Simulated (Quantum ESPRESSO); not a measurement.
# The valence band of TlClO3 as photoemission sees it, part 10 of 19

Wanted: projected DOS of TlClO3, weighted into photoemission and X-ray emission spectra, at several levels of theory.

Quantum ESPRESSO 7.5; DFT, PBEsol, plane waves, ultrasoft GBRV pseudopotentials, scalar-relativistic (the session's first sound run).

So far. Step 5 (The base run: bands): The path shows an indirect gap of 4.20 eV (valence top between Γ and T, conduction bottom at L). The least direct gap is 4.31 eV. Step 6 (With spin–orbit coupling: self-consistent run): The run ends at a pressure of -2.54 GPa, with forces up to 0.35 eV/Å.

## Step 10: With LDA: self-consistent run

This step: DFT, LDA, plane waves, ultrasoft GBRV pseudopotentials, scalar-relativistic (Quantum ESPRESSO 7.5).

The run is repeated with LDA on the same cell, to see how much the levels hang on the functional.

The input, scf.in:

```
&control
  calculation = 'scf'
  prefix = 'pes'
  outdir = './tmp'
  pseudo_dir = './pp'
  tprnfor = .true.
  tstress = .true.
/
&system
  ibrav = 0
  nat = 5
  ntyp = 3
  ecutwfc = 40.0
  ecutrho = 200.0
  occupations = 'smearing'
  nbnd = 33
  smearing = 'fd'
  degauss = 0.00147
/
&electrons
  conv_thr = 3e-08
  mixing_beta = 0.5
  electron_maxstep = 120
/
ATOMIC_SPECIES
Tl 204.3800 tl_lda_v1.2.uspp.F.UPF
Cl 35.4500 cl_lda_v1.4.uspp.F.UPF
O 15.9990 o_lda_v1.2.uspp.F.UPF
CELL_PARAMETERS angstrom
 3.058187764 1.765645529 2.908599315
 -3.058187764 1.765645529 2.908599315
 0.000000000 -3.531291058 2.908599315
ATOMIC_POSITIONS crystal
Tl 0.999344000 0.999344000 0.999344000
Cl 0.511158000 0.511158000 0.511158000
O 0.444228000 0.841042000 0.444228000
O 0.444228000 0.444228000 0.841042000
O 0.841042000 0.444228000 0.444228000
K_POINTS automatic
6 6 6 0 0 0
```

On the command line:

```bash
$ OMP_NUM_THREADS=1 mpirun -n 4 pw.x -nk 4 -in scf.in > scf.out
```

The log of the run:

```text
[banner, memory and clock lines left out]
Program PWSCF v.7.5 starts

          URL

     Message from routine setup:
     using ibrav=0 with symmetry is DISCOURAGED, use correct ibrav instead

     G-vector sticks info

     bravais-lattice index     =            0
     lattice parameter (alat)  =       8.6454  a.u.
     unit-cell volume          =     635.9155 (a.u.)^3
     number of atoms/cell      =            5
     number of atomic types    =            3
     number of electrons       =        38.00
     number of Kohn-Sham states=           33
     kinetic-energy cutoff     =      40.0000  Ry
     charge density cutoff     =     200.0000  Ry
     scf convergence threshold =      3.0E-08
     mixing beta               =       0.5000
     number of iterations used =            8  plain     mixing
     Exchange-correlation= SLA  PZ   NOGX NOGC
                           (   1   1   0   0   0   0   0)

     celldm(1)=   8.645361  celldm(2)=   0.000000  celldm(3)=   0.000000
     celldm(4)=   0.000000  celldm(5)=   0.000000  celldm(6)=   0.000000

     crystal axes: (cart. coord. in units of alat)
               a(1) = (   0.668467   0.385940   0.635769 )
               a(2) = (  -0.668467   0.385940   0.635769 )
               a(3) = (   0.000000  -0.771879   0.635769 )

     reciprocal axes: (cart. coord. in units 2 pi/alat)
               b(1) = (  0.747980  0.431847  0.524299 )
               b(2) = ( -0.747980  0.431847  0.524299 )
               b(3) = (  0.000000 -0.863693  0.524299 )

     PseudoPot. # 1 for Tl read from file:
     ./pp/tl_lda_v1.2.uspp.F.UPF
     Pseudo is Ultrasoft + core correction, Zval = 13.0
     Generated by new atomic code, or converted to UPF format
     Using radial grid of  899 points,  6 beta functions with:
                l(1) =   0
                l(2) =   0
                l(3) =   1
                l(4) =   1
                l(5) =   2
                l(6) =   2
     Q(r) pseudized with  6 coefficients,  rinner =    1.100   1.100   1.100
                                                       1.100   1.100

     PseudoPot. # 2 for Cl read from file:
     ./pp/cl_lda_v1.4.uspp.F.UPF
     Pseudo is Ultrasoft + core correction, Zval =  7.0
     Generated by new atomic code, or converted to UPF format
     Using radial grid of  909 points,  6 beta functions with:
                l(1) =   0
                l(2) =   0
                l(3) =   1
                l(4) =   1
                l(5) =   2
                l(6) =   2
     Q(r) pseudized with  8 coefficients,  rinner =    1.300   1.300   1.300
                                                       1.300   1.300

     PseudoPot. # 3 for O  read from file:
     ./pp/o_lda_v1.2.uspp.F.UPF
     Pseudo is Ultrasoft + core correction, Zval =  6.0
     Generated by new atomic code, or converted to UPF format
     Using radial grid of  737 points,  5 beta functions with:
                l(1) =   0
                l(2) =   0
                l(3) =   1
                l(4) =   1
                l(5) =   2
     Q(r) pseudized with  8 coefficients,  rinner =    0.900   0.900   0.900
                                                       0.900   0.900

     atomic species   valence    mass     pseudopotential
     Tl               13.00   204.38000     Tl( 1.00)
     Cl                7.00    35.45000     Cl( 1.00)
     O                 6.00    15.99900     O ( 1.00)

      6 Sym. Ops. (no inversion) found

   Cartesian axes

     site n.     atom                  positions (alat units)
         1        Tl     tau(   1) = (   0.0000000  -0.0000000   1.9060570  )
         2        Cl     tau(   2) = (   0.0000000   0.0000000   0.9749359  )
         3        O      tau(   3) = (  -0.2652570   0.1531462   1.0995619  )
         4        O      tau(   4) = (   0.0000000  -0.3062924   1.0995619  )
         5        O      tau(   5) = (   0.2652570   0.1531462   1.0995619  )

     number of k points=    32  Fermi-Dirac smearing, width (Ry)=  0.0015
                       cart. coord. in units 2pi/alat
        k(    1) = (   0.0000000   0.0000000   0.0000000), wk =   0.0092593
        k(    2) = (   0.0000000  -0.1439489   0.0873832), wk =   0.0555556
        k(    3) = (   0.0000000  -0.2878977   0.1747664), wk =   0.0555556
        k(    4) = (   0.0000000   0.4318466  -0.2621496), wk =   0.0277778
        k(    5) = (  -0.1246634  -0.0719744   0.1747664), wk =   0.0555556
        k(    6) = (  -0.1246634  -0.2159233   0.2621496), wk =   0.1111111
        k(    7) = (  -0.1246634   0.5038210  -0.1747664), wk =   0.1111111
        k(    8) = (  -0.1246634   0.3598722  -0.0873832), wk =   0.1111111
        k(    9) = (  -0.1246634   0.2159233   0.0000000), wk =   0.0555556
        k(   10) = (  -0.2493267  -0.1439489   0.3495327), wk =   0.0555556
        k(   11) = (  -0.2493267   0.5757955  -0.0873832), wk =   0.1111111
        k(   12) = (  -0.2493267   0.4318466  -0.0000000), wk =   0.0555556
        k(   13) = (   0.3739901   0.2159233  -0.5242991), wk =   0.0277778
        k(   14) = (  -0.0000000  -0.0000000   0.2621496), wk =   0.0185185
        k(   15) = (  -0.0000000  -0.1439489   0.3495327), wk =   0.0555556
        k(   16) = (  -0.0000000   0.5757955  -0.0873832), wk =   0.0555556
[...]
k(   25) = (   0.4986535  -0.0000000  -0.2621496), wk =   0.0555556
        k(   26) = (   0.3739901   0.2159233  -0.2621496), wk =   0.0555556
        k(   27) = (  -0.0000000  -0.0000000   0.5242991), wk =   0.0185185
        k(   28) = (  -0.0000000   0.7197443   0.0873832), wk =   0.0555556
        k(   29) = (  -0.0000000   0.5757955   0.1747664), wk =   0.0555556
        k(   30) = (   0.6233169   0.3598722  -0.3495327), wk =   0.0555556
        k(   31) = (   0.6233169   0.2159233  -0.2621496), wk =   0.0555556
        k(   32) = (   0.0000000   0.0000000  -0.7864487), wk =   0.0092593

     Dense  grid:    30403 G-vectors     FFT dimensions: (  40,  40,  40)

     Smooth grid:    21761 G-vectors     FFT dimensions: (  36,  36,  36)

     Check: negative core charge=   -0.000007

     Initial potential from superposition of free atoms

     starting charge      37.9966, renormalised to      38.0000

     negative rho (up, down):  6.289E-02 0.000E+00
     Starting wfcs are   25 randomized atomic wfcs +    8 random wfcs

     per-process dynamical memory:    49.2 Mb

     Self-consistent Calculation

     iteration #  1     ecut=    40.00 Ry     beta= 0.50
     Davidson diagonalization with overlap
     ethr =  1.00E-02,  avg # of iterations =  7.0

[...]
estimated scf accuracy    <       0.00855763 Ry

     iteration #  4     ecut=    40.00 Ry     beta= 0.50
     Davidson diagonalization with overlap
     ethr =  2.25E-05,  avg # of iterations =  7.2

     negative rho (up, down):  5.832E-02 0.000E+00

     total energy              =    -274.65839903 Ry
     estimated scf accuracy    <       0.00083755 Ry

     iteration #  5     ecut=    40.00 Ry     beta= 0.50
     Davidson diagonalization with overlap
     ethr =  2.20E-06,  avg # of iterations =  8.1

     negative rho (up, down):  5.828E-02 0.000E+00

     total energy              =    -274.65856320 Ry
     estimated scf accuracy    <       0.00003819 Ry

     iteration #  6     ecut=    40.00 Ry     beta= 0.50
     Davidson diagonalization with overlap
     ethr =  1.00E-07,  avg # of iterations =  4.1

     negative rho (up, down):  5.823E-02 0.000E+00

     total energy              =    -274.65857602 Ry
     estimated scf accuracy    <       0.00000234 Ry

     iteration #  7     ecut=    40.00 Ry     beta= 0.50
     Davidson diagonalization with overlap
     ethr =  6.15E-09,  avg # of iterations =  3.2

     negative rho (up, down):  5.823E-02 0.000E+00

     total energy              =    -274.65857663 Ry
     estimated scf accuracy    <       0.00000008 Ry

     iteration #  8     ecut=    40.00 Ry     beta= 0.50
     Davidson diagonalization with overlap
     ethr =  2.12E-10,  avg # of iterations =  3.7

     negative rho (up, down):  5.823E-02 0.000E+00

     End of self-consistent calculation

          k = 0.0000 0.0000 0.0000 (  2741 PWs)   bands (ev):

   -21.0403 -15.8216 -15.8216  -7.6627  -6.1019  -6.1019  -6.0421  -6.0332
    -6.0332  -4.2444  -3.8139  -3.8139  -0.1106   0.3245   0.3245   1.1866
     1.1866   2.2480   2.2854   8.2560   8.9288   8.9288  10.0001  10.0001
    10.7092  12.8136  12.8136  13.3417  15.8341  15.8341  16.4145  17.3154
    18.4310

          k = 0.0000-0.1439 0.0874 (  2732 PWs)   bands (ev):

   -21.0341 -15.8386 -15.8209  -7.6780  -6.0982  -6.0862  -6.0462  -6.0347
    -6.0343  -4.2601  -3.8124  -3.6806  -0.5412   0.2640   0.5198   1.2218
     1.4549   2.2749   2.2892   8.0908   8.7171   8.9838   9.5689   9.9959
    10.5959  12.9749  13.2639  14.1362  15.2186  15.7967  15.9628  17.6566
    18.2966

          k = 0.0000-0.2879 0.1748 (  2716 PWs)   bands (ev):

   -21.0217 -15.8725 -15.8196  -7.7067  -6.0898  -6.0678  -6.0522  -6.0382
    -6.0268  -4.2332  -3.8093  -3.4703  -1.0249   0.1533   0.5843   1.2840
     1.9452   2.2523   2.4166   7.2743   8.7872   9.1013   9.1768   9.9740
    10.3215  13.3629  13.7100  14.5561  15.1819  15.6373  16.1151  17.9305
    18.3767

          k = 0.0000 0.4318-0.2621 (  2722 PWs)   bands (ev):

   -21.0154 -15.8894 -15.8189  -7.7202  -6.0849  -6.0714  -6.0483  -6.0411
    -6.0177  -4.2022  -3.8076  -3.3816  -1.2166   0.1018   0.5918   1.3123
     2.1555   2.2403   2.5231   6.8552   8.5864   9.1654   9.4470   9.9545
    10.0250  13.6066  13.8888  14.5529  14.7666  15.5188  17.2970  17.9917
    18.4535

          k =-0.1247-0.0720 0.1748 (  2721 PWs)   bands (ev):

[...]
18.1150

          k =-0.1247-0.2159 0.2621 (  2723 PWs)   bands (ev):

[...]
18.1777

          k =-0.1247 0.5038-0.1748 (  2713 PWs)   bands (ev):

[...]
18.2507

          k =-0.1247 0.3599-0.0874 (  2712 PWs)   bands (ev):

[...]
18.1182

          k =-0.1247 0.2159 0.0000 (  2721 PWs)   bands (ev):

[...]
18.2875

          k =-0.2493-0.1439 0.3495 (  2721 PWs)   bands (ev):

[...]
18.4639

          k =-0.2493 0.5758-0.0874 (  2716 PWs)   bands (ev):

[...]
18.2913

          k =-0.2493 0.4318-0.0000 (  2704 PWs)   bands (ev):

[...]
18.0768

          k = 0.3740 0.2159-0.5243 (  2720 PWs)   bands (ev):

[...]
18.2281

          k =-0.0000-0.0000 0.2621 (  2726 PWs)   bands (ev):

[...]
17.9320

          k =-0.0000-0.1439 0.3495 (  2729 PWs)   bands (ev):

[...]
17.9896

          k =-0.0000 0.5758-0.0874 (  2726 PWs)   bands (ev):

[...]
18.2613

          k =-0.0000 0.4318-0.0000 (  2730 PWs)   bands (ev):

[...]
k =-0.0000 0.2879 0.0874 (  2708 PWs)   bands (ev):

[...]
k =-0.1247-0.0720 0.4369 (  2727 PWs)   bands (ev):

[...]
k =-0.1247 0.6478 0.0000 (  2727 PWs)   bands (ev):

[...]
k =-0.1247 0.5038 0.0874 (  2708 PWs)   bands (ev):

[...]
k =-0.1247 0.3599 0.1748 (  2711 PWs)   bands (ev):

[...]
k = 0.4987 0.2879-0.4369 (  2727 PWs)   bands (ev):

[...]
k = 0.4987 0.1439-0.3495 (  2712 PWs)   bands (ev):

[...]
k = 0.4987-0.0000-0.2621 (  2712 PWs)   bands (ev):

[...]
18.1968

          k = 0.3740 0.2159-0.2621 (  2711 PWs)   bands (ev):

[...]
18.2176

          k =-0.0000-0.0000 0.5243 (  2705 PWs)   bands (ev):

[...]
18.5520

          k =-0.0000 0.7197 0.0874 (  2716 PWs)   bands (ev):

[...]
18.5650

          k =-0.0000 0.5758 0.1748 (  2716 PWs)   bands (ev):

[...]
18.1135

          k = 0.6233 0.3599-0.3495 (  2712 PWs)   bands (ev):

[...]
19.3622

          k = 0.6233 0.2159-0.2621 (  2708 PWs)   bands (ev):

   -20.9836 -15.8910 -15.8812  -8.0222  -6.0805  -6.0538  -6.0279  -6.0226
    -6.0131  -3.8477  -3.5051  -3.4230  -0.9191  -0.1800   0.7546   1.4922
     1.6573   2.3738   2.6704   7.4324   7.6731   7.7672   8.9544   9.0708
     9.7510  13.2108  14.3038  15.4908  15.7824  17.4369  17.5879  18.0005
    18.3968

          k = 0.0000 0.0000-0.7864 (  2694 PWs)   bands (ev):

   -20.9737 -15.8944 -15.8944  -8.1409  -6.0496  -6.0496  -6.0169  -6.0087
    -6.0087  -3.8322  -3.4267  -3.4267  -0.2539  -0.2539   0.1981   1.6069
     1.6069   2.4952   2.7512   6.9507   7.2985   7.2985   9.1975   9.1975
     9.5870  13.4063  14.7467  15.1701  15.1701  17.6469  17.6469  18.6715
    19.9138

     the Fermi energy is     4.6060 ev

!    total energy              =    -274.65857667 Ry
     estimated scf accuracy    <          3.7E-09 Ry
     smearing contrib. (-TS)   =       0.00000000 Ry
     internal energy E=F+TS    =    -274.65857667 Ry

     The total energy is F=E-TS. E is the sum of the following terms:
     one-electron contribution =     -94.17835449 Ry
     hartree contribution      =      68.53285529 Ry
     xc contribution           =     -92.65366343 Ry
     ewald contribution        =    -156.35941404 Ry

     convergence has been achieved in   8 iterations

     negative rho (up, down):  5.823E-02 0.000E+00

     Forces acting on atoms (cartesian axes, Ry/au):

     atom    1 type  1   force =    -0.00000000   -0.00000000    0.00457290
     atom    2 type  2   force =    -0.00000000    0.00000000    0.01041928
     atom    3 type  3   force =     0.01145072   -0.00661107   -0.00499739
     atom    4 type  3   force =     0.00000000    0.01322215   -0.00499739
     atom    5 type  3   force =    -0.01145072   -0.00661107   -0.00499739

     Total force =     0.026998     Total SCF correction =     0.000065

     Computing stress (Cartesian axis) and pressure

     negative rho (up, down):  5.823E-02 0.000E+00
          total   stress  (Ry/bohr**3)                   (kbar)     P=      -49.96
  -0.00037865  -0.00000000  -0.00000000          -55.70       -0.00       -0.00
  -0.00000000  -0.00037865   0.00000000           -0.00      -55.70        0.00
  -0.00000000   0.00000000  -0.00026161           -0.00        0.00      -38.48

     XML data file, charge density, pseudopotentials, collected wavefunctions

                                        0.00s GPU  (     370 calls)
```

The job ended after 12 s (4 MPI ranks of Arm Neoverse V2, shared host; 46 s of CPU time).

Numbers from this step:

- free energy: -3736.9203 eV
- Fermi energy: 4.606 eV
- pressure: -4.996 GPa
- gap on the k-mesh: 4.104 eV

At this level the gap is 4.10 eV on the k-mesh of the self-consistent run, which can miss the band edges.

(Continued in part 11 of 19.)

[Logs are printed without paths, hosts, clocks, repeated set-up lines and the standing remarks that a program may print on its own settings, such as how far it seeks lower states.]

[Hosts, paths, dates, database ids (printed as entryN), source tags and the programs' standing remarks are cut or masked in the printed files.]

[Maps of the electrostatic potential energy from the unnamed code leave out the sawtooth potential of an applied field or a dipole correction, so their vacuum need not be flat; work functions include it.]

[Peak lists hold at most the 14 tallest peaks of each spectrum; further lines can be left out.]
